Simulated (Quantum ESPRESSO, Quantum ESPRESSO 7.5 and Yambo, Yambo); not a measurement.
**MoS2 (2H monolayer): G0W0 with Yambo, start to end**

How does a plane-wave GW calculation on MoS2 (2H monolayer) run from the first input to the gap?

Program: Quantum ESPRESSO 7.5 and Yambo 5.3.0. Level of theory: PBE and many-body steps on it, plane waves. Results are calculated unless marked as measured.

**What was measured.**

- Gap 1.7 eV: STS gap over single and lateral double sulfur vacancies; scanning tunnelling spectroscopy; 4.3 K; monolayer on graphite (“Probing the Relationship between Defects and Enhanced Mobility in MoS2 Monolayers Grown by Mo Foil”, 2024, arxiv:2405.17373).

- Gap 2.16 ± 0.02 eV: quasiparticle gap from STS, corrected for modulation broadening; scanning tunnelling spectroscopy; 5 K; monolayer (CVD-grown monolayer on epitaxial graphene) on epitaxial graphene on SiC (“Quantum-Confined Electronic States arising from Moir'e Pattern of MoS2-WSe2 Hetero-bilayers”, 2017, arxiv:1712.00116).

- Gap 1.85 eV: direct optical gap from PL peak; photoluminescence, 532 nm; 300 K; monolayer (APCVD monolayer on SiO2/Si) on SiO2/Si (“Fabrication and Characterization of MoS2/h-BN and WS2/h-BN Heterostructures”, 2020, pmc:7765550).

- Gap 2.33 eV: quasiparticle gap onset from absorbance critical point analysis; optical absorbance, critical point analysis; 300 K; monolayer (exfoliated monolayer on hBN) on hBN (“Impact of intrinsic and extrinsic imperfections on the electronic and optical properties of MoS2”, 2019, arxiv:1905.01242).

- Gap 1.84 eV: optical gap from PL; photoluminescence, 514 nm excitation; 300 K; monolayer (“Poly(4-styrenesulfonate)-induced sulfur vacancy self-healing strategy for monolayer MoS2 homojunction photodiode”, 2017, pmc:5489680).

This is a selection; 32 further reports are not listed.

## Step 1: The structure

The cell holds 3 atoms: 1 Mo and 2 S. Its edges and angles: a = 3.185 Å, b = 3.185 Å, c = 16.000 Å, α = 90.0°, β = 90.0°, γ = 120.0°. Vacuum lies along c.

The structure was relaxed with PBE. The runs that relaxed it are not among those shown.

## Step 2: Ground state

This step: Quantum ESPRESSO 7.5; DFT, PBE, plane waves, norm-conserving pseudopotentials.

The ground-state density comes first.

Input file pw.in:

```
&control
  calculation = 'scf'
  prefix = 'x'
  outdir = 'o'
  pseudo_dir = 'pseudo'
/
&system
  ibrav = 0
  nat = 3
  ntyp = 2
  ecutwfc = 72.0
  nbnd = 18
  force_symmorphic = .true.
/
&electrons
  conv_thr = 1e-10
  electron_maxstep = 80
  mixing_beta = 0.5
/
ATOMIC_SPECIES
  Mo 95.95 Mo.upf
  S 32.06 S.upf
CELL_PARAMETERS angstrom
  3.1851812601 -0.0000000000 0.0000000000
  -1.5925906300 2.7584478869 0.0000000000
  0.0000000000 0.0000000000 16.0000000000
ATOMIC_POSITIONS crystal
  Mo 0.3333333333 0.6666666667 0.5000000000
  S 0.6666666667 0.3333333333 0.5976880399
  S 0.6666666667 0.3333333333 0.4023119601
K_POINTS automatic
  12 12 1 0 0 0
```

The run is started by

```console
$ OMP_NUM_THREADS=1 mpirun -n 4 pw.x -nk 4 -in pw.in > pw.out
```

The program printed:

```text
Program PWSCF v.7.5 starts

     This program is part of the open-source Quantum ESPRESSO suite
     for quantum simulation of materials; please cite
         "P. Giannozzi et al., J. Phys.:Condens. Matter 21 395502 (2009);
         "P. Giannozzi et al., J. Phys.:Condens. Matter 29 465901 (2017);
         "P. Giannozzi et al., J. Chem. Phys. 152 154105 (2020);
     in publications or presentations arising from this work. More details at
     Message from routine setup:
     using ibrav=0 with symmetry is DISCOURAGED, use correct ibrav instead

     G-vector sticks info

     bravais-lattice index     =            0
     lattice parameter (alat)  =       6.0191  a.u.
     unit-cell volume          =     948.6708 (a.u.)^3
     number of atoms/cell      =            3
     number of atomic types    =            2
     number of electrons       =        26.00
     number of Kohn-Sham states=           18
     kinetic-energy cutoff     =      72.0000  Ry
     charge density cutoff     =     288.0000  Ry
     scf convergence threshold =      1.0E-10
     mixing beta               =       0.5000
     number of iterations used =            8  plain     mixing
     Exchange-correlation= PBE
                           (   1   4   3   4   0   0   0)

     celldm(1)=   6.019120  celldm(2)=   0.000000  celldm(3)=   0.000000
     celldm(4)=   0.000000  celldm(5)=   0.000000  celldm(6)=   0.000000

     crystal axes: (cart. coord. in units of alat)
               a(1) = (   1.000000  -0.000000   0.000000 )
               a(2) = (  -0.500000   0.866025   0.000000 )
               a(3) = (   0.000000   0.000000   5.023262 )

     reciprocal axes: (cart. coord. in units 2 pi/alat)
               b(1) = (  1.000000  0.577350 -0.000000 )
               b(2) = (  0.000000  1.154701 -0.000000 )
               b(3) = ( -0.000000 -0.000000  0.199074 )
     Pseudo is Norm-conserving + core correction, Zval = 14.0
     Generated using ONCVPSP code by D. R. Hamann
     Using radial grid of 1640 points,  6 beta functions with:
     Pseudo is Norm-conserving + core correction, Zval =  6.0
     Generated using ONCVPSP code by D. R. Hamann
     Using radial grid of 1146 points,  6 beta functions with:
     Mo               14.00    95.95000     Mo( 1.00)
     S                 6.00    32.06000     S ( 1.00)

     12 Sym. Ops. (no inversion) found

   Cartesian axes

     site n.     atom                  positions (alat units)
         1        Mo     tau(   1) = (  -0.0000000   0.5773503   2.5116310  )
         2        S      tau(   2) = (   0.5000000   0.2886751   3.0023436  )
         3        S      tau(   3) = (   0.5000000   0.2886751   2.0209184  )

     number of k points=    19
                       cart. coord. in units 2pi/alat
        k(    1) = (   0.0000000   0.0000000   0.0000000), wk =   0.0138889
        k(    2) = (   0.0000000   0.0962250   0.0000000), wk =   0.0833333
        k(    3) = (   0.0000000   0.1924501   0.0000000), wk =   0.0833333
        k(    4) = (   0.0000000   0.2886751   0.0000000), wk =   0.0833333
        k(    5) = (   0.0000000   0.3849002   0.0000000), wk =   0.0833333
        k(    6) = (   0.0000000   0.4811252   0.0000000), wk =   0.0833333
        k(    7) = (   0.0000000  -0.5773503   0.0000000), wk =   0.0416667
        k(    8) = (   0.0833333   0.1443376   0.0000000), wk =   0.0833333
        k(    9) = (   0.0833333   0.2405626   0.0000000), wk =   0.1666667
        k(   10) = (   0.0833333   0.3367877   0.0000000), wk =   0.1666667
     [... 7 further rows ...]
        k(   18) = (   0.2500000   0.5292377   0.0000000), wk =   0.1666667
        k(   19) = (   0.3333333   0.5773503   0.0000000), wk =   0.0277778

     Dense  grid:    78259 G-vectors     FFT dimensions: (  36,  36, 180)

     Initial potential from superposition of free atoms

     starting charge      25.9985, renormalised to      26.0000
     Starting wfcs are   18 randomized atomic wfcs

     per-process dynamical memory:    68.9 Mb

     Self-consistent Calculation

     iteration #  1     ecut=    72.00 Ry     beta= 0.50

     total energy              =    -184.69532362 Ry
     estimated scf accuracy    <       0.45893731 Ry

     iteration #  2     ecut=    72.00 Ry     beta= 0.50

     total energy              =    -184.63331679 Ry
     estimated scf accuracy    <       1.83439071 Ry

     iteration #  3     ecut=    72.00 Ry     beta= 0.50

     total energy              =    -184.89605612 Ry
     estimated scf accuracy    <       0.02970279 Ry

     iteration #  4     ecut=    72.00 Ry     beta= 0.50

     total energy              =    -184.89933026 Ry
     estimated scf accuracy    <       0.00151683 Ry

     iteration #  5     ecut=    72.00 Ry     beta= 0.50

     total energy              =    -184.89966035 Ry
     estimated scf accuracy    <       0.00010849 Ry

     iteration #  6     ecut=    72.00 Ry     beta= 0.50

     total energy              =    -184.89967222 Ry
     estimated scf accuracy    <       0.00000450 Ry

     iteration #  7     ecut=    72.00 Ry     beta= 0.50

     total energy              =    -184.89967386 Ry
     estimated scf accuracy    <       0.00000309 Ry

     iteration #  8     ecut=    72.00 Ry     beta= 0.50

     total energy              =    -184.89967440 Ry
     estimated scf accuracy    <       0.00000019 Ry

     iteration #  9     ecut=    72.00 Ry     beta= 0.50

     total energy              =    -184.89967441 Ry
     estimated scf accuracy    <       0.00000007 Ry

     iteration # 10     ecut=    72.00 Ry     beta= 0.50

     total energy              =    -184.89967442 Ry
     estimated scf accuracy    <          5.3E-09 Ry

     iteration # 11     ecut=    72.00 Ry     beta= 0.50

     total energy              =    -184.89967442 Ry
     estimated scf accuracy    <          5.9E-10 Ry

     iteration # 12     ecut=    72.00 Ry     beta= 0.50

     End of self-consistent calculation

          k = 0.0000 0.0000 0.0000 (  9735 PWs)   bands (ev):

   -60.6249 -34.7609 -34.5546 -34.5546 -13.8097 -12.5096  -5.3276  -2.3417
    -2.3417  -1.4985  -1.2394  -1.2394   0.2653   3.0177   3.0177   3.2628
     3.2628   5.6114

          k = 0.0000 0.0962 0.0000 (  9746 PWs)   bands (ev):

   -60.6224 -34.7560 -34.5799 -34.5604 -13.7079 -12.4677  -5.2111  -2.5693
    -2.2352  -1.9914  -1.4018  -0.9033   0.2130   2.8848   2.9881   3.1480
     3.1959   5.7914

          k = 0.0000 0.1925 0.0000 (  9742 PWs)   bands (ev):

   -60.6157 -34.7425 -34.6483 -34.5760 -13.4186 -12.3487  -4.9178  -3.0919
    -2.6360  -1.9382  -1.7844  -0.8119  -0.0215   2.5605   2.8317   2.8806
     3.6046   6.2090

          k = 0.0000 0.2887 0.0000 (  9784 PWs)   bands (ev):

     [... further k-points ...]

     highest occupied, lowest unoccupied level (ev):     0.2653    1.9227

!    total energy              =    -184.89967442 Ry
     estimated scf accuracy    <          1.9E-11 Ry

     The total energy is the sum of the following terms:
     one-electron contribution =    -790.89426550 Ry
     hartree contribution      =     396.98528662 Ry
     xc contribution           =     -33.33664573 Ry
     ewald contribution        =     242.34595019 Ry

     convergence has been achieved in  12 iterations

     XML data file, charge density, pseudopotentials, collected wavefunctions

=------------------------------------------------------------------------------=
   JOB DONE.
=------------------------------------------------------------------------------=
```

Elapsed: 20 s, on 4 MPI ranks of Arm Neoverse V1, shared host; peak memory 0.45 GiB; 81 s of CPU time.

Numbers from this step:

| Quantity | Value |
| --- | --- |
| total energy | -2515.6882 eV |
| gap | 1.657 eV |
| k of the valence top | 0, 0, 0 |
| k of the conduction bottom | 0.3333, 0.3333, 0 |
| least direct gap | 1.676 eV |

The gap is indirect, with the least direct gap 0.018 eV higher.

## Step 3: Bands along the symmetry lines

Levels along a band path, at the cheap level, show where the edges lie and whether the meshes to come will hold them.

Input file pw.in:

```
&control
  calculation = 'bands'
  prefix = 'x'
  outdir = 'o'
  pseudo_dir = 'pseudo'
/
&system
  ibrav = 0
  nat = 3
  ntyp = 2
  ecutwfc = 72.0
  nbnd = 19
  force_symmorphic = .true.
/
&electrons
  conv_thr = 1e-9
  electron_maxstep = 80
  diago_full_acc = .true.
  diago_thr_init = 5e-6
/
ATOMIC_SPECIES
  Mo 95.95 Mo.upf
  S 32.06 S.upf
CELL_PARAMETERS angstrom
  3.1851812601 -0.0000000000 0.0000000000
  -1.5925906300 2.7584478869 0.0000000000
  0.0000000000 0.0000000000 16.0000000000
ATOMIC_POSITIONS crystal
  Mo 0.3333333333 0.6666666667 0.5000000000
  S 0.6666666667 0.3333333333 0.5976880399
  S 0.6666666667 0.3333333333 0.4023119601
K_POINTS crystal
  25
  0.00000000 0.00000000 0.00000000 1
  0.06250000 0.00000000 0.00000000 1
  0.12500000 0.00000000 0.00000000 1
  0.18750000 0.00000000 0.00000000 1
  0.25000000 0.00000000 0.00000000 1
  0.31250000 0.00000000 0.00000000 1
  0.37500000 0.00000000 0.00000000 1
  0.43750000 0.00000000 0.00000000 1
  0.50000000 0.00000000 0.00000000 1
  0.47916667 0.04166667 0.00000000 1
  0.45833333 0.08333333 0.00000000 1
  0.43750000 0.12500000 0.00000000 1
  0.41666666 0.16666666 0.00000000 1
  0.39583333 0.20833333 0.00000000 1
  0.37500000 0.25000000 0.00000000 1
  0.35416666 0.29166666 0.00000000 1
  0.33333333 0.33333333 0.00000000 1
  0.29166666 0.29166666 0.00000000 1
  0.25000000 0.25000000 0.00000000 1
  0.20833333 0.20833333 0.00000000 1
  0.16666666 0.16666666 0.00000000 1
  0.12500000 0.12500000 0.00000000 1
  0.08333333 0.08333333 0.00000000 1
  0.04166667 0.04166667 0.00000000 1
  0.00000000 0.00000000 0.00000000 1
```

The program printed:

```text
[banner, memory and clock lines left out]
Program PWSCF v.7.5 starts

     Atomic positions and unit cell read from directory:
     o/x.save/

     Message from routine setup:
     using ibrav=0 with symmetry is DISCOURAGED, use correct ibrav instead

     G-vector sticks info

     bravais-lattice index     =            0
     lattice parameter (alat)  =       6.0191  a.u.
     unit-cell volume          =     948.6708 (a.u.)^3
     number of atoms/cell      =            3
     number of atomic types    =            2
     number of electrons       =        26.00
     number of Kohn-Sham states=           19
     kinetic-energy cutoff     =      72.0000  Ry
     charge density cutoff     =     288.0000  Ry
     Exchange-correlation= PBE
                           (   1   4   3   4   0   0   0)

     celldm(1)=   6.019120  celldm(2)=   0.000000  celldm(3)=   0.000000
     celldm(4)=   0.000000  celldm(5)=   0.000000  celldm(6)=   0.000000

     crystal axes: (cart. coord. in units of alat)
               a(1) = (   1.000000  -0.000000   0.000000 )
               a(2) = (  -0.500000   0.866025   0.000000 )
               a(3) = (   0.000000   0.000000   5.023262 )

     reciprocal axes: (cart. coord. in units 2 pi/alat)
               b(1) = (  1.000000  0.577350 -0.000000 )
               b(2) = (  0.000000  1.154701 -0.000000 )
               b(3) = ( -0.000000 -0.000000  0.199074 )
     Pseudo is Norm-conserving + core correction, Zval = 14.0
     Generated using ONCVPSP code by D. R. Hamann
     Using radial grid of 1640 points,  6 beta functions with:
     Pseudo is Norm-conserving + core correction, Zval =  6.0
     Generated using ONCVPSP code by D. R. Hamann
     Using radial grid of 1146 points,  6 beta functions with:
     Mo               14.00    95.95000     Mo( 1.00)
     S                 6.00    32.06000     S ( 1.00)

     12 Sym. Ops. (no inversion) found

   Cartesian axes

     site n.     atom                  positions (alat units)
         1        Mo     tau(   1) = (  -0.0000000   0.5773503   2.5116310  )
         2        S      tau(   2) = (   0.5000000   0.2886751   3.0023436  )
         3        S      tau(   3) = (   0.5000000   0.2886751   2.0209184  )

     number of k points=    25
                       cart. coord. in units 2pi/alat
        k(    1) = (   0.0000000   0.0000000   0.0000000), wk =   0.0800000
        k(    2) = (   0.0625000   0.0360844   0.0000000), wk =   0.0800000
        k(    3) = (   0.1250000   0.0721688   0.0000000), wk =   0.0800000
[...]
[... 13 further rows ...]
        k(   24) = (   0.0416667   0.0721688   0.0000000), wk =   0.0800000
        k(   25) = (   0.0000000   0.0000000   0.0000000), wk =   0.0800000

     Dense  grid:    78259 G-vectors     FFT dimensions: (  36,  36, 180)

     The potential is recalculated from file :
     o/x.save/charge-density

     Starting wfcs are   18 randomized atomic wfcs +    1 random wfcs

     Band Structure Calculation

     End of band structure calculation

          k = 0.0000 0.0000 0.0000 (  9735 PWs)   bands (ev):

   -60.6250 -34.7610 -34.5547 -34.5547 -13.8097 -12.5096  -5.3277  -2.3418
    -2.3418  -1.4985  -1.2395  -1.2395   0.2653   3.0177   3.0177   3.2627
     3.2627   5.6114   6.0381

          k = 0.0625 0.0361 0.0000 (  9744 PWs)   bands (ev):

   -60.6236 -34.7582 -34.5690 -34.5580 -13.7522 -12.4859  -5.2611  -2.4736
[...]
3.1963   5.7183   6.1137

          k = 0.1250 0.0722 0.0000 (  9746 PWs)   bands (ev):

[...]
3.3858   5.9766   6.3355

[...]
k = 0.0417 0.0722 0.0000 (  9735 PWs)   bands (ev):

[...]
3.1734   5.7506   6.1388

          k = 0.0000 0.0000 0.0000 (  9735 PWs)   bands (ev):

   -60.6250 -34.7610 -34.5547 -34.5547 -13.8097 -12.5096  -5.3277  -2.3418
    -2.3418  -1.4985  -1.2395  -1.2395   0.2653   3.0177   3.0177   3.2627
     3.2627   5.6114   6.0381

     XML data file, pseudopotentials, collected wavefunctions
```

Wall time 9.4 s (4 MPI ranks); peak memory 0.35 GiB; 37 s of CPU time.

Numbers from this step:

```yaml
gap: 1.657 eV
k_of_the_valence_top: 0, 0, 0
k_of_the_conduction_bottom: 0.3333, 0.3333, 0
least_direct_gap: 1.676 eV
```

The gap is 1.657 eV, as in the run before at this level.

Electronic bands along the path, in eV, zero at the top of the highest filled band:

| point | band 10 | band 11 | band 12 | band 13 | band 14 | band 15 | band 16 | band 17 |
| --- | --- | --- | --- | --- | --- | --- | --- | --- |
| Γ | -1.76 | -1.50 | -1.50 | 0.00 | 2.75 | 2.75 | 3.00 | 3.00 |
| halfway | -2.48 | -1.79 | -1.32 | -0.72 | 2.17 | 2.35 | 2.89 | 3.76 |
| M | -3.16 | -1.86 | -0.98 | -0.63 | 2.23 | 2.74 | 3.86 | 4.29 |
| halfway | -3.12 | -2.35 | -1.88 | -0.32 | 2.12 | 3.02 | 3.49 | 4.37 |
| K | -3.55 | -2.86 | -2.15 | -0.02 | 1.66 | 3.06 | 3.53 | 4.84 |
| halfway | -3.17 | -1.97 | -1.04 | -0.78 | 1.93 | 2.47 | 2.66 | 4.15 |
| Γ | -1.76 | -1.50 | -1.50 | 0.00 | 2.75 | 2.75 | 3.00 | 3.00 |

[end of part 1 of 3]

[Paths, hosts, dates, memory and timing lines, banners, echoed tables and standing remarks are left out of the program output.]

[Logs are printed without paths, hosts, clocks, repeated set-up lines and the standing remarks that a program may print on its own settings, such as how far it seeks lower states.]

[Runs of the session that timed out or met a known fault of the program may be left out.]

[Hosts, paths, dates, database ids (printed as entryN), source tags and the programs' standing remarks are cut or masked in the printed files.]
